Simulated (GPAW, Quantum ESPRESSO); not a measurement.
Consider RbCl (Pm-3m).

```xyz
2
Lattice="3.7400 0.0000 0.0000 0.0000 3.7400 0.0000 0.0000 0.0000 3.7400" Properties=species:S:1:pos:R:3 pbc="T T T"
Rb    0.0000    0.0000    0.0000
Cl    1.8700    1.8700    1.8700
```

Absorber: atom 2, with 8 Rb at 3.24 Å (cubic, site symmetry m-3m). Method: Quantum ESPRESSO XSpectra, LDA, full core hole (charged cell), 8-atom cell with 6.5 Å between holes, 4×4×4 k points, dipole transitions, Lorentzian half width 0.32 eV up to 4 eV, rising linearly to 2.5 eV at 25 eV (counted from xe0, 2.2 eV below the zero used here).

Q: What does the Cl K edge look like?

Main maxima up to 24 eV above the zero (height): 3.0 eV (1.61), 4.8 eV (1.78), 9.7 eV (0.76) and 18.2 eV (1.16). A K edge sees empty p states on the absorber. The total-energy difference plus the lowest empty eigenvalue puts the zero at 2827.52 eV. One term is added: -17.80 eV, since the hole is spin-paired here and a spin-polarised one costs that much less in the free atom (computed apart). The photon energy is then 2809.72 eV. The functional and the charged cell's background leave an error in such absolute values: in the free atom LDA prices this hole 9.7 eV below PBE (computed apart), and PBE is itself good to a few eV.

The Cl K spectrum (energy from the lowest empty level; intensity scaled to a mean of 1 over the first 20 eV; the points at xe0, where the cut of filled states can leave a spike, are interpolated):

| E (eV) | intensity |
| --- | --- |
| -2.0 | 0.04 |
| -1.4 | 0.05 |
| -0.8 | 0.06 |
| -0.2 | 0.09 |
| 0.4 | 0.17 |
| 1.0 | 0.32 |
| 1.6 | 0.81 |
| 2.2 | 1.34 |
| 2.8 | 1.47 |
| 3.4 | 1.51 |
| 4.0 | 1.63 |
| 4.6 | 1.77 |
| 5.2 | 1.71 |
| 5.8 | 1.52 |
| 6.4 | 1.17 |
| 7.0 | 0.89 |
| 7.6 | 0.71 |
| 8.2 | 0.66 |
| 8.8 | 0.70 |
| 9.4 | 0.75 |
| 10.0 | 0.75 |
| 10.6 | 0.70 |
| 11.2 | 0.69 |
| 11.8 | 0.73 |
| 12.4 | 0.79 |
| 13.0 | 0.84 |
| 13.6 | 0.88 |
| 14.2 | 0.91 |
| 14.8 | 0.95 |
| 15.4 | 0.98 |
| 16.0 | 1.02 |
| 16.6 | 1.06 |
| 17.2 | 1.12 |
| 17.8 | 1.15 |
| 18.4 | 1.16 |
| 19.0 | 1.13 |
| 19.6 | 1.09 |
| 20.2 | 1.05 |
| 20.8 | 1.00 |
| 21.4 | 0.97 |
| 22.0 | 0.95 |
| 22.6 | 0.95 |
| 23.2 | 0.96 |
| 23.8 | 0.99 |
| 24.4 | 1.01 |
| 25.0 | 1.03 |
| 25.6 | 1.03 |
| 26.2 | 1.02 |
| 26.8 | 1.01 |
| 27.4 | 0.99 |
| 28.0 | 0.97 |
| 28.6 | 0.96 |
| 29.2 | 0.96 |
| 29.8 | 0.96 |
| 30.4 | 0.96 |
| 31.0 | 0.96 |
| 31.6 | 0.97 |

The structure is a published determination, not relaxed.

Measured cost of the runs behind these results (LDA, RbCl, cutoff 51 Ry), on shared hosts:

| program | run | atoms | k-mesh | core hole | hardware | wall time |
| --- | --- | --- | --- | --- | --- | --- |
| Quantum ESPRESSO's pw.x | SCF | 2 | 7×7×7 | – | 4 MPI ranks of Arm Neoverse V2 | 2.9 s |
| Quantum ESPRESSO's pw.x | SCF | 8 | 4×4×4 | FCH | 4 MPI ranks of Arm Neoverse V2 | 15 s |
| Quantum ESPRESSO's xspectra.x | a stored spectrum broadened anew | 8 | 4×4×4 | FCH | 1 thread of Arm Neoverse V2 | 1.1 s |

Each time is that of one step. Some steps read the files of earlier runs, which need not all be listed here.

[Banner, clock and machine lines of the logs are left out without a mark of their own.]

[Logs are printed without paths, hosts, clocks, repeated set-up lines and the standing remarks that a program may print on its own settings, such as how far it seeks lower states.]

[Hosts, paths, dates, database ids (printed as entryN), source tags and the programs' standing remarks are cut or masked in the printed files.]

[Lists of maxima count a maximum above −3 eV only where it reaches 4 % of the highest in the window and stands out from its surroundings by 2 % of it (1.5 % where it reaches 55 %); shoulders and weaker maxima are passed over, and of the rest the first, up to two pre-edge ones and the few strongest are named.]

[This study's Quantum ESPRESSO runs used version 7.5.]
